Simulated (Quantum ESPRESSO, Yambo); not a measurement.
# TlBr (Pm-3m): G0W0 on several meshes in Yambo, part 2 of 2

How does the mesh move the gap of TlBr (Pm-3m)?

Quantum ESPRESSO 7.5 and Yambo 5.3.0; PBE and many-body steps on it, plane waves. Known limits of the many-body steps: not at the basis limit; exchange with frozen shells missing; no spin-orbit coupling; coarse k mesh.

So far. Step 4 (4×4×4): The gap on the mesh goes from 1.86 eV to 2.84 eV, a correction of +0.98 eV. Step 5 (Empty states on the mesh, 2×2×2 mesh, 175 bands): On this mesh the gap is 1.863 eV.

**6. Conversion and set-up**

This step: Yambo 5.3.0; conversion and set-up on PBE, plane waves, norm-conserving pseudopotentials.

Run with:

```bash
$ (cd o/x.save; p2y > p2y.log; mv SAVE ../..); yambo > setup.log
```

The log of the run:

```text
 Yambo, version 5.3.0

 [02] CORE Variables Setup
 =========================

  [02.01] Unit cells
  ==================

  Cell kind             :  CUB
  Atoms in the cell     :  Tl  Br
  number of Tl atoms    :  1
  number of Br atoms    :  1

  List of atomic masses
  Mass of Tl    :  204.3800
  Mass of Br    :  79.90400

  List of atomic coordinates    : [cc]
  Tl1       :  0.000000  0.000000  0.000000  order 1
  Br1       :  3.760555  3.760555  3.760555  order 2

  Alat factors          :  7.521110  7.521110  7.521110 [a.u.]
  Direct lattice volume :  425.4473 [a.u.]
[...]
[03] Transferred momenta grid and indexing
 ==========================================

 IBZ Q-points                                      :   4
 BZ  Q-points                                      :   8

 K/Q-points units:
 rlu = crystal or reduced units; cc = cartesian coordinates; iku = interal k-units

 Q [1]          [rlu]:  0.000000  0.000000  0.000000
 Q [2]          [rlu]:  0.000000  0.000000 -0.500000
 Q [3]          [rlu]:  0.000000 -0.500000 -0.500000
 Q [4]          [rlu]: -0.500000 -0.500000 -0.500000

  [03.01] X indexes
  =================

   [03.01.01] Sigma indexes
   ========================

 [06] Game Over & Game summary
```

**7. 2×2×2**

This step: G0W0 on PBE, plane waves, norm-conserving pseudopotentials.

gw11.in reads:

```
HF_and_locXC
gw0
dyson
ppa
em1d
rim_cut
RandQpts= 1000000
RandGvec= 1 RL
EXXRLvcs= 54 Ry
VXCRLvcs= 216 Ry
Chimod= "HARTREE"
% BndsRnXp
 1 | 175 |
%
NGsBlkXp= 10.5 Ry
% LongDrXp
 1 | 1 | 1 |
%
% GbndRnge
 1 | 175 |
%
DysSolver= "n"
ExtendOut
PPAPntXp= 27.21138 eV
% QPkrange
 2 | 2 | 9 | 12 |
 1 | 1 | 9 | 12 |
%
```

Run with:

```bash
$ OMP_NUM_THREADS=1 mpirun -n 4 yambo -F gw11.in -J gw11 -C gw11 > gw11.log
```

The log of the run:

```text
 Yambo, version 5.3.0

 [02] CORE Variables Setup
 =========================

  [... cell, symmetries and grids as in the set-up ...]

  [02.05] Energies & Occupations
  ==============================

  [X] === General ===
  [X] Electronic Temperature                        :  0.000000  0.000000 [eV K]
  [X] Bosonic    Temperature                        :  0.000000  0.000000 [eV K]
  [X] Finite Temperature mode                       : no
  [X] El. density                                   :  0.31723E+24 [cm-3]
  [X] Fermi Level                                   :  5.326677 [eV]

  [X] === Gaps and Widths ===
  [X] Conduction Band Min                           :  1.863174 [eV]
  [X] Valence Band Max                              :  0.000000 [eV]
  [X] Filled Bands                                  :  10
  [X] Empty Bands                                   :   11  175
  [X] Direct Gap                                    :  1.863174 [eV]
  [X] Direct Gap localized at k                     :  2
  [X] Indirect Gap                                  :  1.863174 [eV]
  [X] Indirect Gap between kpts                     :  2  2
  [X] Last valence band width                       :  1.915183 [eV]
  [X] 1st conduction band width                     :  5.157283 [eV]

 [03] Transferred momenta grid and indexing
 ==========================================

 IBZ Q-points                                      :   4
 BZ  Q-points                                      :   8

 K/Q-points units:
 rlu = crystal or reduced units; cc = cartesian coordinates; iku = interal k-units

 Q [1]          [rlu]:  0.000000  0.000000  0.000000
 Q [2]          [rlu]:  0.000000  0.000000 -0.500000
 Q [3]          [rlu]:  0.000000 -0.500000 -0.500000
 Q [4]          [rlu]: -0.500000 -0.500000 -0.500000

[...]
QP @ state[ 1 ] b range:   9  12

 [xc] Functional : Perdew, Burke & Ernzerhof(X)+Perdew, Burke & Ernzerhof(C)
 [xc] LIBXC used to calculate xc functional
  PP Number of Atomic Species                      :  2
  NLCC RL compoments                               :  22887
  PP Number of Atomic Species                      :  2
  NLCC RL compoments                               :  22887

 [xc] E_xc :  -9.298441 [Ha]
      E_xc :  -18.59688 [Ry]

  Local XC kind (lXC) : Perdew, Burke & Ernzerhof(X)+Perdew, Burke & Ernzerhof(C)
  Non-Local XC kind (nlXC) : Hartree-Fock

  Corrections @ K [1] :  [eV]
 <9|nlXC|9> = -15.97789 -0.29086E-16 <9|lXC|9> = -12.42587 -0.23602E-16
 <10|nlXC|10> = -15.97950  0.27757E-16 <10|lXC|10> = -12.42587 -0.14161E-15
 <11|nlXC|11> = -3.350120 -0.13715E-17 <11|lXC|11> = -7.981640 -0.94408E-16
[...]
Corrections @ K [2] :  [eV]
[...]
<11|nlXC|11> = -5.243761  0.30702E-17 <11|lXC|11> = -8.536577 -0.73757E-16
 <12|nlXC|12> = -5.633199  0.21128E-17 <12|lXC|12> = -9.384142  0.14161E-15

 [08] Dyson equation: Newton solver
 ==================================

  [08.01] G0W0 (W PPA)
  ====================

  [  GW  ] Bands range     :    1  175
  [GW/PPA] G damping       :  0.100000 [eV]

  QP @ state[ 1 ] K range:  1  2
  QP @ state[ 1 ] b range:   9  12

   Sc/G bands                                       :    1  175
   Sc/G damping                                     :  0.100000 ev
   Sc bands terminator                              : no
   Sx RL components                                 :  2945

   QP @ state[ 1 ] K range                          :  1  2
   QP @ state[ 1 ] b range                          :   9  12
   GF energies kind                                 : Perdew, Burke & Ernzerhof(X)+Perdew, Burke & Ernzerhof(C)
   GF WF`s kind                                     : Perdew, Burke & Ernzerhof(X)+Perdew, Burke & Ernzerhof(C)
   Xs energies kind                                 : Perdew, Burke & Ernzerhof(X)+Perdew, Burke & Ernzerhof(C)
   Xs WF`s kind                                     : Perdew, Burke & Ernzerhof(X)+Perdew, Burke & Ernzerhof(C)

 [11] Game Over & Game summary
```

This step gave:

```yaml
g0w0_gap_on_the_points_computed: 2.578 eV
starting_gap_on_the_mesh: 1.863 eV
k_of_the_valence_top: 0, 0, -0.5
k_of_the_conduction_bottom: 0, 0, -0.5
least_direct_g0w0_gap_on_the_computed_points: 2.578 eV
z_at_the_valence_top: 0.8004
z_at_the_conduction_bottom: 0.8227
```

Against G0W0 in Yambo (4×4×4 mesh, 175 bands, screening to 142.9 eV, Godby-Needs plasmon pole), the gap moves by −0.266 eV.

**8. The runs together**

| run | mesh | bands | screening cutoff (eV) | DFT gap (eV) | gap on the mesh (eV) | direct (eV) |
| --- | --- | --- | --- | --- | --- | --- |
| 4×4×4 | 4×4×4 | 175 | 142.9 | 1.863 | 2.844 | 2.844 |
| 2×2×2 | 2×2×2 | 175 | 142.9 | 1.863 | 2.578 | 2.578 |

**9. Summary of results**

| Item | Value |
| --- | --- |
| 4×4×4 | 2.844 eV |
| 2×2×2 | 2.578 eV |
| known limits | not at the basis limit; exchange with frozen shells missing; no spin-orbit coupling; coarse k mesh |

**Reading.** 2×2×2: −0.266 eV against 4×4×4. Bands and cutoff are finite, so the gap is not at the basis limit. The miss can reach some tenths of an eV and take either sign; the mesh is an error of its own. In the G0W0 runs levels were corrected at 2 k points alone, so a gap called «on the mesh» is the least over those, and an edge elsewhere would be missed. The 4×4×4 mesh is coarse for this cell, which bears on the long-range parts of exchange and screening. Mesh or cutoff lie under what a gap needs, so these runs test behaviour and cost; their gaps are not to be quoted. Where an edge is built on 6p states of lead, bismuth or thallium, scalar-relativistic gaps usually stand too wide, by a few tenths to over one eV. The norm-conserving file of at least one element keeps a d shell over frozen s and p shells of the same row. Exchange with those shells is missing from the self-energy, an error of 0.3 to 0.9 eV in cases checked, whose sign depends on which edge lies on those atoms. The many-body steps are scalar-relativistic: spin-orbit coupling is not in them.

[Paths, hosts, dates, memory and timing lines, banners, echoed tables and standing remarks are left out of the program output.]

[Logs are printed without paths, hosts, clocks, repeated set-up lines and the standing remarks that a program may print on its own settings, such as how far it seeks lower states.]

[Runs of the session that timed out or met a known fault of the program may be left out.]

[Hosts, paths, dates, database ids (printed as entryN), source tags and the programs' standing remarks are cut or masked in the printed files.]
